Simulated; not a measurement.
# ZrO2 (Pca2_1): Ti_Zr, q = 0

Aim: the structure, spin and electronic states of Ti_Zr in ZrO2 (Pca2_1) with charge 0. The model is a cell of 96 host atoms with 1 Zr taken out and 1 Ti put in.

Main program and level: unnamed code; plane-wave PAW DFT, PBEsol; relaxation and single points of a defect supercell.

Most raw output is cut from this account.

### Step 1. The starting structure

The cell holds 96 atoms: 31 Zr, 64 O and 1 Ti. Its edges and angles: a = 10.514 Å, b = 11.386 Å, c = 10.141 Å, α = 90.0°, β = 90.0°, γ = 62.5°. It derives from ZrO2 (space group Pca2_1). Nearest the centre at fractional (0.551, 0.366, 0.624): Ti79 at 0.00 Å, O93 at 2.03 Å, O87 at 2.13 Å, O95 at 2.13 Å, O42 at 2.15 Å, O36 at 2.15 Å, O92 at 2.24 Å, O34 at 2.25 Å.

The host's dielectric constants go in as inputs: (5.41, 5.73, 5.43) for the electrons alone, (22.67, 29.02, 27.41) with the ions, computed on the host (DFPT, PBEsol).

The cell's shortest repeat is 10.1 Å.

### Step 2. Relaxing the atoms, PBEsol

Each atom starts 0.05 Å or so off its site in a random direction. Forces are taken at one point at (¼, ¼, ¼).

q0.relax/input.yaml

```yaml
crystal:
  lattice:
    - [10.51374464, 0.0, 0.0]
    - [5.25687232, 10.1001496, 0.0]
    - [0.0, 0.0, 10.14110943]
  atoms:
    - { symbol: Zr, position: [0.08243083, 0.86641349, 0.37366261] }
    - { symbol: Zr, position: [0.33243083, 0.36641349, 0.37366261] }
[... 1 atom line left out ...]
    - { symbol: Zr, position: [0.44884432, 0.63358651, 0.37366261] }
[... 5 atom lines left out ...]
    - { symbol: O, position: [0.5004575, 0.23094175, 0.25003859] }
[... 1 atom line left out ...]
    - { symbol: O, position: [0.45105873, 0.46502243, 0.30429929] }
    - { symbol: O, position: [0.16608115, 0.53497757, 0.30429929] }
[... 4 atom lines left out ...]
    - { symbol: O, position: [0.33391885, 0.46502243, 0.05429929] }
[... 7 atom lines left out ...]
    - { symbol: Zr, position: [0.33243083, 0.36641349, 0.87366261] }
[... 1 atom line left out ...]
    - { symbol: Zr, position: [0.44884432, 0.63358651, 0.87366261] }
    - { symbol: Zr, position: [0.16756917, 0.63358651, 0.62366261] }
    - { symbol: Zr, position: [0.41756917, 0.13358651, 0.62366261] }
[... 2 atom lines left out ...]
    - { symbol: O, position: [0.2504575, 0.73094175, 0.75003859] }
    - { symbol: O, position: [0.5004575, 0.23094175, 0.75003859] }
[... 1 atom line left out ...]
    - { symbol: O, position: [0.45105873, 0.46502243, 0.80429929] }
    - { symbol: O, position: [0.16608115, 0.53497757, 0.80429929] }
[... 1 atom line left out ...]
    - { symbol: O, position: [0.23139925, 0.26905825, 0.75003859] }
    - { symbol: O, position: [0.48139925, 0.76905825, 0.75003859] }
[... 1 atom line left out ...]
    - { symbol: O, position: [0.33391885, 0.46502243, 0.55429929] }
[... 1 atom line left out ...]
    - { symbol: O, position: [0.2495425, 0.26905825, 0.50003859] }
    - { symbol: O, position: [0.04894127, 0.53497757, 0.55429929] }
[... 1 atom line left out ...]
    - { symbol: O, position: [0.01860075, 0.23094175, 0.50003859] }
    - { symbol: O, position: [0.26860075, 0.73094175, 0.50003859] }
[... 1 atom line left out ...]
    - { symbol: Zr, position: [0.83243083, 0.36641349, 0.37366261] }
    - { symbol: Zr, position: [0.69884432, 0.13358651, 0.37366261] }
[... 9 atom lines left out ...]
    - { symbol: O, position: [0.66608115, 0.53497757, 0.30429929] }
[... 1 atom line left out ...]
    - { symbol: O, position: [0.73139925, 0.26905825, 0.25003859] }
[... 4 atom lines left out ...]
    - { symbol: O, position: [0.7495425, 0.26905825, 3.859e-05] }
    - { symbol: O, position: [0.54894127, 0.53497757, 0.05429929] }
[... 1 atom line left out ...]
    - { symbol: O, position: [0.51860075, 0.23094175, 3.859e-05] }
[... 2 atom lines left out ...]
    - { symbol: Zr, position: [0.83243083, 0.36641349, 0.87366261] }
    - { symbol: Zr, position: [0.69884432, 0.13358651, 0.87366261] }
[... 1 atom line left out ...]
    - { symbol: Zr, position: [0.66756917, 0.63358651, 0.62366261] }
    - { symbol: Zr, position: [0.91756917, 0.13358651, 0.62366261] }
    - { symbol: Ti, position: [0.55115568, 0.36641349, 0.62366261] }
[... 2 atom lines left out ...]
    - { symbol: O, position: [1.0004575, 0.23094175, 0.75003859] }
    - { symbol: O, position: [0.70105873, 0.96502243, 0.80429929] }
[... 1 atom line left out ...]
    - { symbol: O, position: [0.66608115, 0.53497757, 0.80429929] }
    - { symbol: O, position: [0.91608115, 0.03497757, 0.80429929] }
    - { symbol: O, position: [0.73139925, 0.26905825, 0.75003859] }
[... 1 atom line left out ...]
    - { symbol: O, position: [0.58391885, 0.96502243, 0.55429929] }
    - { symbol: O, position: [0.83391885, 0.46502243, 0.55429929] }
    - { symbol: O, position: [0.4995425, 0.76905825, 0.50003859] }
    - { symbol: O, position: [0.7495425, 0.26905825, 0.50003859] }
    - { symbol: O, position: [0.54894127, 0.53497757, 0.55429929] }
    - { symbol: O, position: [0.79894127, 0.03497757, 0.55429929] }
    - { symbol: O, position: [0.51860075, 0.23094175, 0.50003859] }
    - { symbol: O, position: [0.76860075, 0.73094175, 0.50003859] }
  host:
    repeats: [2, 1, 2]
    atoms:
      - { symbol: Zr, position: [0.16486166, 0.86641349, 0.74732522] }
      - { symbol: Zr, position: [0.66486166, 0.36641349, 0.74732522] }
      # ... 22 more atoms of the perfect host
basis:
  ecutwfc: 420
  xc_grid: 2
hamiltonian:
  xc: pbesol
  pseudopotentials: { kind: paw, paw: { folder: soft_1 }, xc_functional: pbe }
kpoints:
  mp_grid: { grid: [1, 1, 1], shift: [0.25, 0.25, 0.25] }
scf:
  occupations: { method: fixed }
  max_iter: 80
output:
  forces: true
  charged_corrections:
    epsilon: [5.41, 5.73, 5.43]
    static_epsilon: [22.67, 29.02, 27.41]
    defect_position: [0.551156, 0.366413, 0.623663]
relax:
  f_tol: 0.02
  max_steps: 80
  random_displacement: { amplitude: 0.05, seed: 1677 }
checkpoint:
  write: "../q0.relax.run"
  compress: false
  write_wavefunctions: true
  write_every: 100000
```

Launch:

```sh
> dft run input.yaml --threads 8 --pin off --max-ram 22609MiB --backend cpu --events-out ev --progress --plain --runs-dir out
```

The job ended after 2.3 min (8 threads of Arm Neoverse V2, shared host; peak memory 3.1 GiB; 17 min of CPU time).

Relaxation path:

```
step  energy less that of the first step (eV)  largest force component (eV/Å)
   1                                   0.0000                          2.2209
   2                                  -1.6275                          0.7299
   3                                  -2.1234                          0.4735
   4                                  -2.3302                          0.1979
   5                                  -2.3543                          0.1093
   6                                  -2.3602                          0.0559
   7                                  -2.3611                          0.0082
   8                                  -2.3611                          0.0082
```

The atoms that moved most (Å, from the sites as typed, ahead of the random displacement, the mean shift of all atoms taken out):

```
atom      dx      dy      dz  length
 O93  -0.034  -0.155   0.047   0.165
 O95   0.086   0.082   0.061   0.134
 O87  -0.067   0.060  -0.077   0.118
 O36   0.016  -0.007  -0.093   0.095
Ti79  -0.047   0.064   0.031   0.085
 O91   0.006  -0.078   0.020   0.080
 O92   0.039  -0.035  -0.035   0.063
 O18   0.021   0.025  -0.052   0.061
```

The largest force component ends at 0.0082 eV/Å, within the tolerance of 0.02 eV/Å. The energy fell by 2.36 eV, counted from the randomly displaced start.

Neighbours of Ti79 at the end:

```
atom  distance (Å)
 O93         1.855
 O36         1.999
 O42         2.035
 O95         2.042
 O87         2.052
 O34         2.245
 O92         2.380
 O85         3.279
```

### Step 3. Single point on the relaxed structure

The relaxed structure is kept and the sampling changed to a 2×2×2 shifted mesh. This run also reports how far each state near the gap is spread.

The sampling is now a 2×2×2 shifted mesh.

q0.point/input.yaml

```yaml
crystal:
  checkpoint: "../q0.relax.run"
  host: checkpoint
basis:
  ecutwfc: 420
  xc_grid: 2
hamiltonian:
  xc: pbesol
  pseudopotentials: { kind: paw, paw: { folder: soft_1 }, xc_functional: pbe }
kpoints:
  mp_grid: { grid: [2, 2, 2], shift: [0.5, 0.5, 0.5] }
scf:
  occupations: { method: fermi_dirac, width: 0.01 }
  max_iter: 80
output:
  forces: true
  eigenvalues: true
  charged_corrections:
    epsilon: [5.41, 5.73, 5.43]
    static_epsilon: [22.67, 29.02, 27.41]
    defect_position: [0.551156, 0.366413, 0.623663]
  eigenstates: { localisation: true }
  populations: true
  band_densities: [{ bands: [v1, v1] }, { bands: [c1, c1] }]
  write_density: true
  write_potential: true
  volumetric_format: npy
  elf: true
checkpoint:
  read: "../q0.relax.run"
  write: "../q0.point.run"
  compress: false
  write_wavefunctions: false
  write_every: 100000
```

Run time: 2 min. Hardware: 8 threads; peak memory 8.6 GiB.

Under PBEsol at a 2×2×2 shifted mesh the largest force component on this structure is 0.01 eV/Å.

States next to the filling edge at the first k-point, on the run's own zero (eigenstates.tsv). The participation number counts the atoms that a state is spread over, of 96; bands count from 0.

```
spin  band  energy (eV)  occupation  participation  largest share on  share
both   378       10.727        2.00           20.4               O13   0.10
both   379       10.753        2.00           33.5               O70   0.07
both   380       10.782        2.00           32.3               O83   0.07
both   381       10.809        2.00           45.2               O59   0.06
both   382       10.900        2.00           35.8               O42   0.06
both   383       10.925        2.00           40.9               O41   0.05
both   384       14.085        0.00            2.0              Ti79   0.71
both   385       14.161        0.00            2.0              Ti79   0.70
both   386       14.669        0.00            2.8              Ti79   0.60
both   387       14.943        0.00           53.2              Zr29   0.04
both   388       14.974        0.00           53.9              Zr28   0.04
```

Under PBEsol at the first k-point of a 2×2×2 shifted mesh, the highest filled state is spread over 41 of 96 atoms, and the lowest empty one, 3.16 eV above it, is spread over 2 of 96 atoms.

Valence electrons by atom (Löwdin), nearest atoms first, with the excess over far atoms of the same element, which can also hold differences between inequivalent host sites (the log counts sites from 0):

```
atom  distance from the centre (Å)  electrons  excess
Ti79                          0.08     10.606       -
 O93                          1.87      6.648  -0.015
 O95                          2.01      6.673   0.010
 O87                          2.01      6.682   0.019
 O36                          2.06      6.660  -0.003
 O42                          2.09      6.667   0.004
 O34                          2.25      6.664   0.001
 O92                          2.30      6.653  -0.010
```

Smooth density of the highest filled band in the bc plane at fractional x = 0.551, through the centre, with atoms of Zr and O and Ti within 0.45 Å of it.

Ten steps, logarithmic in the rise over the least value, from '_' (0.000 Å⁻³) to '@' (0.060 Å⁻³), each cell a mean:
```
==--::____::--::::..__________..::::..________..::..______..::--
....________..____________________..__________________________..
________________________......__________________________......__
..____________________..::--::..________________________........
......______....______..::--::..________________________________
......____::==++--..____..::..______..________..::..____________
__________::++++--..__________________________::::::____________
__________..::::::..____..____________________......______......
::____________________..::..__..----::________________..::==++++
==::::..______......__......__::**##==..______..______..--**%%@@
**++--..__..--++++::..______..--####::______::----..__..==##@@@@
**++--..__..==**++--..______..--++==..______::++==::____::==****
==--::____..----::..__________..::::________..::::..______..::--
....________....______________________________________....____..
________________________......________________________..........
....__________________..::::::..________________________..::....
......________..______..::--::..__....________________________..
......____::====::______......____....________..::::____________
__________::====--..__________________________::--::..__________
__________..::::..____________________________......____....::..
::__..__________________________::::::..______________..::==**++
----::..________..______..____..==**==..______....____..==##@@@@
##**==::____::==--::__________..**##==..____..----::__..==##@@@@
##**==..__..==++++::__________::++**--______::==++--____::==++**
```
Columns run along b (11.4 Å), rows up along c (10.1 Å). Atoms in or near the plane, at fractional coordinates: Zr at (0.87, 0.37), Zr at (0.37, 0.12), O at (0.97, 0.05), O at (0.53, 0.05), O at (0.23, 0.00), Zr at (0.87, 0.87), Ti at (0.37, 0.63), O at (0.97, 0.55), O at (0.76, 0.50), O at (0.52, 0.56), O at (0.24, 0.51).

Smooth density of the lowest empty band in the bc plane at fractional x = 0.551, through the centre, with atoms of Zr and O and Ti within 0.45 Å of it.

Ten steps, logarithmic in the rise over the least value, from '_' (0.0 Å⁻³) to '@' (1.1 Å⁻³), each cell a mean:
```
________________________________________________________________
________________________________________________________________
________________________________________________________________
________________________________________________________________
________________________________________________________________
____________________..::::..____________________________________
____________________==****==____________________________________
____________________++@@@@++____________________________________
________________..==##@@@@##--____........______________________
________________..==**@@@@**____::--::..________________________
__________..::::____::##%%**..__----____________________________
__________..----____::==++--..__::::____________________________
________________..____..::..______..____________________________
________________________________________________________________
________________________________________________________________
________________________________________________________________
________________________________________________________________
________________________________________________________________
________________________________________________________________
________________________________________________________________
________________________________________________________________
________________________________________________________________
________________________________________________________________
________________________________________________________________
```
Columns run along b (11.4 Å), rows up along c (10.1 Å). Atoms in or near the plane, at fractional coordinates: Zr at (0.87, 0.37), Zr at (0.37, 0.12), O at (0.97, 0.05), O at (0.53, 0.05), O at (0.23, 0.00), Zr at (0.87, 0.87), Ti at (0.37, 0.63), O at (0.97, 0.55), O at (0.76, 0.50), O at (0.52, 0.56), O at (0.24, 0.51).

(Part 1 of 2 ends here.)

[Logs are printed without paths, hosts, clocks, repeated set-up lines and the standing remarks that a program may print on its own settings, such as how far it seeks lower states.]

[Hosts, paths, dates, database ids (printed as entryN), source tags and the programs' standing remarks are cut or masked in the printed files.]

[A defect's name tells the site on which it was built; relaxed atoms can leave that site.]

[For some hosts the program warned that the k-mesh of the response run may be too coarse for force constants and the static dielectric constant; such warnings are not shown here.]
